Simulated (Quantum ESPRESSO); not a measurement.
Consider MgS, space group F-43m.

The structure is cubic, space group F-43m (No. 216). The conventional cell has a = 5.596 Å, b = 5.596 Å, c = 5.596 Å, α = 90.00°, β = 90.00°, γ = 90.00°. Mg has 4 S at 2.42 Å nearest. Nearest to S lie 4 Mg at 2.42 Å. Farther neighbours and most contacts between anions are not listed.

```cif
data_structure
_symmetry_space_group_name_H-M 'P 1'
_symmetry_Int_Tables_number 1
_cell_length_a 3.9572
_cell_length_b 3.9572
_cell_length_c 3.9572
_cell_angle_alpha 60.000
_cell_angle_beta 60.000
_cell_angle_gamma 60.000
_cell_volume 43.82
loop_
_atom_site_label
_atom_site_type_symbol
_atom_site_fract_x
_atom_site_fract_y
_atom_site_fract_z
_atom_site_occupancy
Mg1 Mg 0.00000 0.00000 0.00000 1
S2 S 0.75000 0.75000 0.75000 1
```

Computed with Quantum ESPRESSO 7.5: DFT LDA, scalar-relativistic, plane waves, PseudoDojo norm-conserving pseudopotentials. Settings: cutoff 92 Ry, 8×8×8 k-mesh, fixed occupations, response threshold 1.00e-18, field response on, q point (0, 0, 0).

Question: What does the calculation give for the Born charge (rows field, columns displacement), before the sum rule?

Neutrality makes the Born charges add up to zero. The most electronegative element, S, alone carries negative charge. Mean Born charge (rows field, columns displacement), before the sum rule: Mg1 1.87, S2 -1.88 e.

Born charge (rows field, columns displacement), before the sum rule (e), principal values of the symmetric part by kind of site:

```
atom  atoms with these values    low  middle   high   mean
 Mg1                        1   1.87    1.87   1.87   1.87
  S2                        1  -1.88   -1.88  -1.88  -1.88
```

In full for Mg1:

```
1.87 0.00 0.00
0.00 1.87 0.00
0.00 0.00 1.87
```

Measured cost of this study's runs, whether or not they are used above (LDA, MgS, 2 atoms, k-mesh 8×8×8, cutoff 92 Ry), all on 4 MPI ranks of Intel Xeon Platinum 8488C (Sapphire Rapids), shared host:

| program | run | wall time |
| --- | --- | --- |
| Quantum ESPRESSO's pw.x | SCF | 6.8 s |
| Quantum ESPRESSO's ph.x | phonons by linear response | 99 s |

Each time is that of one step. Some steps read the files of earlier runs, which need not all be listed here.

[Host names and launcher messages were left out of these logs when they were recorded.]

[Logs are printed without paths, hosts, clocks, repeated set-up lines and the standing remarks that a program may print on its own settings, such as how far it seeks lower states.]

[Hosts, paths, dates, database ids (printed as entryN), source tags and the programs' standing remarks are cut or masked in the printed files.]
